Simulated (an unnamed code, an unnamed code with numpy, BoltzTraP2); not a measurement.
# Strain and the band edges of ScF3, part 2 of 2

Wanted: volume and shear deformation potentials of ScF3, with elastic constants from the same runs. The cell was relaxed beforehand at this level; its volume lies 2.9 % under that of the starting entry.

unnamed code; DFT LDA, scalar-relativistic, plane waves, PAW.

So far. Step 6 (Strained cell: along z, +0.5 %): At this level the gap is 6.33 eV on the k-mesh of the self-consistent run, which can miss the band edges. Step 7 (Strained cell: along z, -0.5 %): The run ends at a pressure of 0.54 GPa.

## (8) Strained cell: shear along [111], +0.5 %

A shear along [111] gives the trigonal potential and C44.

The cell differs from the one that the last finished run ended in (c 3.953 → 3.973 Å, α 90.0 → 89.4°, β 90.0 → 89.4°, γ 90.0 → 89.4°).

Input file input.yaml:

```yaml
crystal:
  lattice:
    - [3.9728937074, 0.0198644685, 0.0198644685]
    - [0.0198644685, 3.9728937074, 0.0198644685]
    - [0.0198644685, 0.0198644685, 3.9728937074]
  atoms:
    - { symbol: Sc, position: [0.0, 0.0, 0.0] }
    - { symbol: F, position: [0.5, 0.0, 0.0] }
    - { symbol: F, position: [0.0, 0.5, 0.0] }
    - { symbol: F, position: [0.0, 0.0, 0.5] }
kpoints:
  mp_grid: { grid: [6, 6, 6] }
hamiltonian:
  xc: lda
scf:
  occupations: { method: gaussian, width: 0.01 }
  n_extra_bands: 9
output:
  forces: true
  stress: true
  eigenvalues: true
  eigenstates: { kpoints: [[0.0, 0.0, 0.0], [0.5, 0.5, 0.5]] }
  write_potential: true
  volumetric_format: npy
```

Started as:

```sh
$ dft run input.yaml --threads 2 --pin off --max-ram 5120MiB --backend cpu --events-out ev --progress --plain --runs-dir out
```

Numbers of over 12 decimals in the logs are rounded to 6 here.

The log of the run:

```text
[...]
Crystal: 4 atoms, lattice volume = 62.703 Å³
Basis set: ecut = 420 eV, 1219 PW (Γ)
Bands: 25, of which v1, the nominal top of the filled ones, is band 16 counted from 1 (15 counted from 0)
Symmetry: 12 space group operations
[...]
k-points: 32 of 216
[...]
k-point 0: bands = [... 12 lower, -0.9613, -0.9424, -0.8996, -0.8996, 5.9842, 5.9842, 5.9854, 7.3356, ... 5 higher]
  k-point 1: bands = [... 12 lower, -1.1114, -1.0200, -0.9617, -0.9122, 5.9958, 6.2284, 6.2295, 7.6934, ... 5 higher]
  k-point 2: bands = [... 12 lower, -1.4071, -1.0923, -0.9646, -0.9108, 6.0182, 6.7142, 6.7157, 7.9048, ... 5 higher]
  k-point 31: bands = [... 12 lower, -2.7713, -0.3767, -0.3757, -0.3757, 7.7257, 7.7257, 7.7471, 10.7988, ... 5 higher]
[key lines of the parts left out:]
SCF converged after 6 iterations
Free energy (F): -4477.802818 eV
Fermi energy:    2.804211 eV
P = ⅓ Tr σ = -0.0053 GPa (-0.053 kbar)
```

Wall time 2 s (2 threads of Arm Neoverse V1, shared host); peak memory 0.33 GiB; 3.7 s of CPU time.

From the run's Fermi level; bands 1 to 16 are filled. Levels at the listed points:

| k1 | k2 | k3 | band 14 (eV) | band 15 (eV) | band 16 (eV) | band 17 (eV) | band 18 (eV) | band 19 (eV) |
| --- | --- | --- | --- | --- | --- | --- | --- | --- |
| 0 | 0 | 0 | -3.747 | -3.704 | -3.704 | 3.18 | 3.18 | 3.181 |
| 0.5 | 0.5 | 0.5 | -3.181 | -3.18 | -3.18 | 4.921 | 4.921 | 4.943 |

The run ends at a pressure of -0.01 GPa.

## (9) Strained cell: shear along [111], -0.5 %

The same strain reversed: the difference of the two runs gives the linear term.

The cell differs from the one that the last finished run ended in (α 89.4 → 90.6°, β 89.4 → 90.6°, γ 89.4 → 90.6°).

input.yaml, the sections that differ from step 8:

```yaml
crystal:
  lattice:
    - [3.9728937074, -0.0198644685, -0.0198644685]
    - [-0.0198644685, 3.9728937074, -0.0198644685]
    - [-0.0198644685, -0.0198644685, 3.9728937074]
  atoms:
    - { symbol: Sc, position: [0.0, 0.0, 0.0] }
    - { symbol: F, position: [0.5, 0.0, 0.0] }
    - { symbol: F, position: [0.0, 0.5, 0.0] }
    - { symbol: F, position: [0.0, 0.0, 0.5] }
# kpoints, hamiltonian, scf, output: as in step 8
```

The log of the run:

```text
[...]
Crystal: 4 atoms, lattice volume = 62.703 Å³
Basis set: ecut = 420 eV, 1231 PW (Γ)
Bands: 25, of which v1, the nominal top of the filled ones, is band 16 counted from 1 (15 counted from 0)
Symmetry: 12 space group operations
[...]
k-points: 32 of 216
[...]
k-point 0: bands = [... 12 lower, -0.9875, -0.9194, -0.9194, -0.8942, 5.9817, 5.9860, 5.9860, 7.3356, ... 5 higher]
  k-point 1: bands = [... 12 lower, -1.1047, -1.0216, -0.9606, -0.9128, 5.9957, 6.2277, 6.2302, 7.6934, ... 5 higher]
  k-point 2: bands = [... 12 lower, -1.4056, -1.0924, -0.9644, -0.9110, 6.0182, 6.7140, 6.7159, 7.9048, ... 5 higher]
  k-point 31: bands = [... 12 lower, -2.7602, -0.3763, -0.3763, -0.3752, 7.7185, 7.7400, 7.7400, 10.7989, ... 5 higher]
[key lines of the parts left out:]
SCF converged after 6 iterations
Free energy (F): -4477.802749 eV
Fermi energy:    2.803234 eV
P = ⅓ Tr σ = -0.0053 GPa (-0.053 kbar)
```

The job ended after 2 s (2 threads; peak memory 0.33 GiB).

From the run's Fermi level; bands 1 to 16 are filled. Levels at the listed points:

| k1 | k2 | k3 | band 14 (eV) | band 15 (eV) | band 16 (eV) | band 17 (eV) | band 18 (eV) | band 19 (eV) |
| --- | --- | --- | --- | --- | --- | --- | --- | --- |
| 0 | 0 | 0 | -3.723 | -3.723 | -3.697 | 3.179 | 3.183 | 3.183 |
| 0.5 | 0.5 | 0.5 | -3.179 | -3.179 | -3.179 | 4.915 | 4.937 | 4.937 |

The run ends at a pressure of -0.01 GPa.

## (10) Deformation potentials

Levels of different cells share no zero. Differences between bands need none; single edges are taken against the potential at the nuclei and a deep semicore band.

This step: DFT LDA, scalar-relativistic, plane waves, PAW (unnamed code with numpy post-processing).

This step gave:

- bulk modulus: 106.7 GPa
- conduction volume potential: 1.789 eV, from the deepest semicore band
- valence volume potential: 6.827 eV, from the deepest semicore band
- C11: 281 GPa
- C12: 19.5 GPa
- C44: 18 GPa
- volume deformation potential of the gap: -5.038 eV, dE_gap/dlnV
- pressure coefficient of the gap: 47.2 meV/GPa

Central differences at +-0.005; hydro per unit volume strain; trig: xy = yz = xz; mean over a degenerate set; potential at the nuclei: smooth potential under a Gaussian of 0.2 Å, mean over atoms; neither reference gives absolute potentials. Deformation, by row:

| strain | band | point | kx (Å⁻¹) | ky (Å⁻¹) | kz (Å⁻¹) | dE/d(strain), from the electrostatic potential at the nuclei (eV) | the same from the deepest semicore band (eV) | lowest branch less the mean (eV) | highest branch less the mean (eV) |
| --- | --- | --- | --- | --- | --- | --- | --- | --- | --- |
| hydro | conduction | Γ | 0 | 0 | 0 | -3.129 | 1.789 | 0 | 0 |
| hydro | valence | R | -0.791 | -0.791 | -0.791 | 1.908 | 6.827 | 0 | 0 |
| zz | conduction | Γ | 0 | 0 | 0 | -3.126 | 1.788 | -0.356 | 0.178 |
| zz | valence | R | -0.791 | -0.791 | -0.791 | 1.91 | 6.824 | -3.321 | 1.66 |
| trig | conduction | Γ | 0 | 0 | 0 | -0.008 | -0.003 | -0.184 | 0.368 |
| trig | valence | R | -0.791 | -0.791 | -0.791 | -0.023 | -0.018 | -0.139 | 0.069 |

One per cent more volume, by uniform scaling, moves the gap of 6.36 eV by -50 meV.

## (11) Results

```yaml
bulk_modulus: 106.7 GPa
conduction_volume_potential: 1.789 eV, from the deepest semicore band
valence_volume_potential: 6.827 eV, from the deepest semicore band
c11: 281 GPa
c12: 19.5 GPa
c44: 18 GPa
volume_deformation_potential_of_the_gap: -5.038 eV, dE_gap/dlnV
pressure_coefficient_of_the_gap: 47.2 meV/GPa
```

The gap changes by -5.04 eV per unit of uniform volume strain, and by 47 meV per GPa of hydrostatic pressure. Uniform shrinking of the cell opens the gap. Differences between bands need no reference. Shifts of a single edge depend on the reference, and neither one used here is absolute. Without spin–orbit coupling the valence top is threefold; the coupling would split off one band and change the heavy-hole masses. Heavy hole masses rest on level differences of a few meV, which the changing plane-wave count disturbs at this cutoff; they can be off by a quarter.

[Launcher and loader lines and one remark on files are left out of these logs.]

[Logs are printed without paths, hosts, clocks, repeated set-up lines and the standing remarks that a program may print on its own settings, such as how far it seeks lower states.]

[Hosts, paths, dates, database ids (printed as entryN), source tags and the programs' standing remarks are cut or masked in the printed files.]
